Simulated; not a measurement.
# Bi_Al (+1) in a 80-atom cell of Al2O3 (R-3c), part 2 of 2

How does the lattice of Al2O3 (R-3c) respond to Bi_Al at charge +1, and which states lie at the filling edge? The model is a cell of 80 host atoms with 1 Al taken out and 1 Bi put in.

Plane-wave PAW DFT, PBEsol; relaxation and single points of a defect supercell at fixed charge in a uniform background.

So far: The starting structure; Relaxation, PBEsol.

## (3) Levels and charges at this geometry

Level of this step: plane-wave PAW DFT, PBEsol; single point of a charged defect supercell on the structure relaxed with PBEsol; PAW set soft_1.

The relaxed structure is kept and the sampling changed to a 2×2×2 shifted mesh. This run also reports how far each state near the gap is spread, and the spin density at the nuclei.

The sampling is now a 2×2×2 shifted mesh.

File qp1_M1.point/input.yaml:

```yaml
crystal:
  checkpoint: "../qp1_M1.relax.run"
  host: checkpoint
total_charge: 1
basis:
  ecutwfc: 420
  xc_grid: 2
hamiltonian:
  xc: pbesol
  pseudopotentials: { kind: paw, paw: { folder: soft_1 }, xc_functional: pbe }
kpoints:
  mp_grid: { grid: [2, 2, 2], shift: [0.5, 0.5, 0.5] }
magnetization:
  spin_polarized: true
  initial_magnetization: 1
  spin_locking: { lock_magnetization: hard }
scf:
  occupations: { method: fermi_dirac, width: 0.01 }
  max_iter: 100
output:
  forces: true
  eigenvalues: true
  charged_corrections:
    epsilon: [3.29, 3.29, 3.26]
    static_epsilon: [9.66, 9.66, 11.75]
    defect_position: [0.426023, 0.426023, 0.426023]
  eigenstates: { localisation: true }
  populations: true
  efg: {}
checkpoint:
  read: "../qp1_M1.relax.run"
  write: "../qp1_M1.point.run"
  compress: false
  write_wavefunctions: false
  write_every: 100000
```

Command:

```console
$ dft run input.yaml --threads 4 --pin off --max-ram 7536MiB --backend cpu --events-out ev --progress --plain --runs-dir out
```

Numbers of over 12 decimals in the logs are rounded to 6 here.

Log:

```text
[...]
Warning: at least one further symmetry operation maps every atom of the structure, as the run holds it, onto an atom to within 2.04e-5 (fractional), and is not used: no operation is sought that the atoms, as the run holds them, miss by more than 2.00e-5, [...]
crystal.checkpoint: the structure is that of <dir>, a `relax` run, at its step 5: its result, under pbesol at a charge of 1 e; 80 atoms read, 0 with a starting moment; crystal.structure_sha256 for this input is
Bi: output.efg is read without spin–orbit coupling, which moves field gradients at and beside such atoms by some per cent and up to a factor of two; PAW files take it under magnetization.noncollinear and magnetization.spin_orbit
[...]
Crystal: 80 atoms, lattice volume = 684.717 Å³
Basis set: ecut = 420 eV, 13355 PW (Γ), exchange–correlation on 144×144×144 points (8 copies of the dense FFT grid, shifted against one another)
Bands: 278, of which v1, the nominal top of the filled ones, is band 198 counted from 1 (197 counted from 0)
Symmetry: 1 space group operations
[...]
k-points: 4 of 8 (time reversal used)
[...]
Stability of the state it starts from, as read at its close in the collinear treatment: not read negative (Ritz values of 1 − χ₀K, real part plus size of imaginary part, from 1.2 to 1.8, by its mixing steps under no symmetry); [...]
Starting moments: Σ|m| = 1 μB on 80 of 80 sites; this step starts from the density that it was given
[...]
iter 1 solved again at ethr=7.08e-7 eV; its pass at ethr=3.10e-3 eV (dr2=2.80e-3 eV) is discarded
[...]
SCF iter   7: F=-55552.711403 eV  HF=-55552.711403 eV  |F-HF|=8.95e-9  |Δ(HF+E_count)|=   1.03e-8  Δρ=8.73e-7 (↑8.73e-7 ↓8.58e-7)  dr2=1.51e-8  dr2_m=2.88e-10  M=1.000 μB ∫|m|=1.096 μB  ethr=1.25e-11  ⟨swp⟩=3.0  Hψ=5204  notcnv=0
SCF 1 converged in 7 iterations: F = -55552.711403 eV  dr2 = 1.51e-8
[...]
SCF converged after 7 iterations
[...]
Magnetization: 1.0000 μB (198.0000 up, 197.0000 down)
Absolute magnetization: 1.0874 μB (∫|ρ↑−ρ↓|, with the PAW one-centre terms)
[...]
Per-site moments (μB) at R_I (Å): [(-0.000324083, 0.761240), (0.112888, 0.857625), (5.634031890995261e-5, 0.767800), [... 77 left out ...]
Free energy (F): -55552.711403 eV
[...]
Internal energy: -55552.711403 eV  (E = F + TS)
E sigma→0 (E₀):  -55552.711403 eV
Fermi energy:    9.912739 (↑ 11.990712, ↓ 8.981196) eV
[...]
--- Forces (eV/Å), atoms counted from 1 ---
  atom   1  Al     0.00028397    -0.00119329     0.02466170
  atom   2  Bi     0.00031993     0.00050457    -0.00042502
  [... 15 atoms left out ...]
  atom  18  O      0.00616265    -0.01763811    -0.01359989
  [... 1 atom left out ...]
  atom  20  O     -0.07742520    -0.08667616     0.01779659
  [... 4 atoms left out ...]
  atom  25  O     -0.01779523     0.00261331    -0.01348319
  atom  26  O     -0.03726354     0.11008522     0.01877864
  [... 6 atoms left out ...]
  atom  33  Al     0.03201684     0.02573176    -0.01417852
  [... 13 atoms left out ...]
  atom  47  O      0.01103861     0.01435727    -0.01410767
  [... 1 atom left out ...]
  atom  49  O      0.11360820    -0.02270299     0.01863620
  [... 13 atoms left out ...]
  atom  63  Al     0.00667269    -0.04048740    -0.01224811
  [... 17 atoms left out ...]
  max |Σ_I F_I| component: 3.28e-5 eV/Å
--- PAW observables at the nuclei: V_zz in 10²¹ V/m², potentials from the cell's mean, atoms counted from 1 ---
  atom   1  Al V_zz =    +1.119379   η = 0.0009   by run symmetry: allowed
            electrostatic potential = -1232.052455 V   contact ρ = 10081.793394 e/Å³   contact ρ_s (e/Å³): all electrons -0.018205, valence -0.018449
  atom   2  Bi V_zz =   +19.028317   η = 0.0003   by run symmetry: allowed
[...]
atom  18  O  V_zz =    -3.613259   η = 0.6235   by run symmetry: allowed
[...]
atom  20  O  V_zz =    -4.032893   η = 0.7963   by run symmetry: allowed
[...]
atom  25  O  V_zz =    -3.614053   η = 0.6237   by run symmetry: allowed
[...]
atom  26  O  V_zz =    -4.032885   η = 0.7967   by run symmetry: allowed
[...]
atom  33  Al V_zz =    -0.901869   η = 0.2538   by run symmetry: allowed
[...]
atom  47  O  V_zz =    -3.613081   η = 0.6237   by run symmetry: allowed
[...]
atom  49  O  V_zz =    -4.032661   η = 0.7965   by run symmetry: allowed
[...]
atom  63  Al V_zz =    -0.901897   η = 0.2557   by run symmetry: allowed
[...]
F Makov-Payne    = n/a  (the rows are of the electrons' constant alone; dft place-levels tells what screens the charge)
[...]
--- Band table (eV; the first three rows and the last of 8) ---
[...]
[... further k-points left out ...]
--- Löwdin populations: 80 sites ---
  site symbol       q [e]    m [muB]
     0     Al      1.7577    -0.0022
     1     Bi     13.1501     0.2366
  [... 15 atoms left out ...]
    17      O      6.7487     0.0584
  [... 1 atom left out ...]
    19      O      6.7259     0.1694
  [... 4 atoms left out ...]
    24      O      6.7487     0.0584
    25      O      6.7258     0.1695
  [... 6 atoms left out ...]
    32     Al      1.7539    -0.0028
  [... 13 atoms left out ...]
    46      O      6.7487     0.0584
  [... 1 atom left out ...]
    48      O      6.7259     0.1694
  [... 13 atoms left out ...]
    62     Al      1.7539    -0.0028
  [... 17 atoms left out ...]
  spilling = 0.007756 (of n_electrons = 395.000000)
```

Elapsed: 2 min, on 4 threads of Intel Xeon Platinum 8259CL at 2.50GHz (Skylake/Cascade Lake), shared host; peak memory 4.1 GiB; 7.1 min of CPU time.

Reading the cycles: dr2 is the Hartree energy of the density residual (eV), the measure of convergence; HF is the Harris–Foulkes estimate of the energy, which meets the free energy F at convergence.

Under PBEsol at a 2×2×2 shifted mesh the largest force component on this structure is 0.11 eV/Å, so it isn't at rest in these settings.

From eigenstates.tsv, first k-point; energies on the run's zero. The participation number counts the atoms that a state is spread over, of 80; bands count from 0.

```
spin  band  energy (eV)  occupation  participation  largest share on  share
down   191        7.680        1.00           34.9               O56   0.05
down   192        7.707        1.00           31.9               O58   0.07
down   193        7.735        1.00           33.7               O76   0.07
down   194        7.817        1.00           31.6               O40   0.07
down   195        7.910        1.00           40.1               O76   0.06
down   196        7.911        1.00           44.4               O79   0.05
down   197       10.044        0.00            7.6               Bi2   0.23
down   198       14.303        0.00           28.5               Bi2   0.15
down   199       14.736        0.00           18.8               Bi2   0.20
down   200       15.531        0.00            9.1               Bi2   0.27
down   201       15.543        0.00            9.0               Bi2   0.28
  up   192        7.693        1.00           44.5               O76   0.04
  up   193        7.702        1.00           32.5               O58   0.07
  up   194        7.768        1.00           30.8               O40   0.08
  up   195        7.873        1.00           48.3               O76   0.03
  up   196        7.883        1.00           47.1               O56   0.03
  up   197        9.640        1.00            7.7               Bi2   0.23
  up   198       14.200        0.00           15.0               Bi2   0.22
  up   199       14.642        0.00           32.7               Bi2   0.13
  up   200       15.351        0.00            8.4               Bi2   0.29
  up   201       15.361        0.00            8.3               Bi2   0.29
  up   202       15.984        0.00           76.0               Bi2   0.03
```

Under PBEsol at the first k-point of a 2×2×2 shifted mesh, the highest filled state is spin up, spread over 8 of 80 atoms, and the lowest empty one, 0.40 eV above it, is spin down, spread over 8 of 80 atoms.

Valence electrons by atom (Löwdin), nearest atoms first, with the excess over far atoms of the same element, which can also hold differences between inequivalent host sites (the log counts sites from 0):

```
atom  distance from the centre (Å)  electrons  excess
 Bi2                          0.24     13.150       -
 O25                          2.07      6.749  -0.022
 O47                          2.07      6.749  -0.022
 O18                          2.07      6.749  -0.022
 O26                          2.16      6.726  -0.045
 O20                          2.16      6.726  -0.045
 O49                          2.17      6.726  -0.045
 Al1                          2.68      1.758   0.023
```

The largest moments in the atoms' spheres: O26 0.15, O49 0.15, O20 0.15, Bi2 0.11, O18 0.05, O25 0.05 μB.

Contact couplings A = (2/3) μ0 ge μB gN μN ρs / (2S h), for each element's most abundant magnetic isotope:

```
atom  isotope  distance from the centre (Å)  contact spin density (e/Å³)  A (MHz)
 Bi2    209Bi                          0.24                          248  26828.4
 O20      17O                          2.16                        0.556    -50.0
 O26      17O                          2.16                        0.556    -50.0
 O49      17O                          2.17                        0.556    -50.0
 O18      17O                          2.07                        0.158    -14.2
 O25      17O                          2.07                        0.158    -14.2
 O47      17O                          2.07                        0.157    -14.1
Al71     27Al                          5.76                       0.0379      6.5
 O79      17O                          4.23                       0.0631     -5.7
 O80      17O                          4.24                       0.0631     -5.7
```

From the caveats of place-levels on the PBEsol run of this state at a 2×2×2 shifted mesh, each cut to its opening words:

- charge +1 (1 μB): its alignment with the host at atomic sites is doubtful: the mean over the far sites moves by -0.0806 eV from their farther parts to their nearer, more than [...]
- charge +1 (1 μB): its displacements don't fall off away from the defect: farther atoms stand 0.017 Å off the host's places

## (4) Summary of results

| Property | Result |
| --- | --- |
| charge | +1 |
| total moment | 1.00 μB, locked in the input |
| energy gained in the first finished relaxation of this state as set up | 7.56 eV, from the randomly displaced start |
| largest displacement from the ideal sites | 0.32 Å |
| neighbours of Bi2 | O 2.08, O 2.08, O 2.08, O 2.24, O 2.24, O 2.24 Å |
| correction by place-levels, image charge and alignment (PBEsol) | 0.64 eV |
| move of Bi2 off its site | 0.24 Å |
| highest filled state at the first k-point | spin up, spread over 8 of 80 atoms |
| lowest empty state at the first k-point | 0.40 eV above it, spin down, spread over 8 of 80 atoms |
| largest moment in an atom's sphere | 0.15 μB on O26; 2 others come within a tenth of that |
| largest contact hyperfine coupling | 26828 MHz (209Bi, Bi2) |

In words: At charge +1 the cell relaxes by 7.56 eV from its start (a figure that depends in part on that start) in its first finished relaxation; after the last one (PBEsol) atoms stand up to 0.32 Å from the ideal sites; at the first k-point the highest filled state is spread over 8 of 80 atoms and the lowest empty one lies 0.40 eV above it. place-levels (PBEsol) holds charge +1 at 1 μB, and puts (+1/0) at 1.81 eV above the valence top, with a gap of 6.04 eV. The energy fell by 7.564 eV from the randomly displaced start; against the sites as typed, O20 ends farthest off, by 0.32 Å, once the mean shift is taken out. Against a neutral run at the same places, place-levels reads the difference in charge as narrow (1.30 Å where it is widest against the cell, wide from 1.36 Å); the carrier so read can be that of either run. What this leaves open: PBEsol makes the gap too small and tends to spread out bound carriers; spin–orbit coupling, which can matter with heavy atoms, is left out; force components of up to 0.11 eV/Å remain in a run at the final settings.

[Logs are printed without paths, hosts, clocks, repeated set-up lines and the standing remarks that a program may print on its own settings, such as how far it seeks lower states.]

[Hosts, paths, dates, database ids (printed as entryN), source tags and the programs' standing remarks are cut or masked in the printed files.]

[A defect's name tells the site on which it was built; relaxed atoms can leave that site.]

[For some hosts the program warned that the k-mesh of the response run may be too coarse for force constants and the static dielectric constant; such warnings are not shown here.]
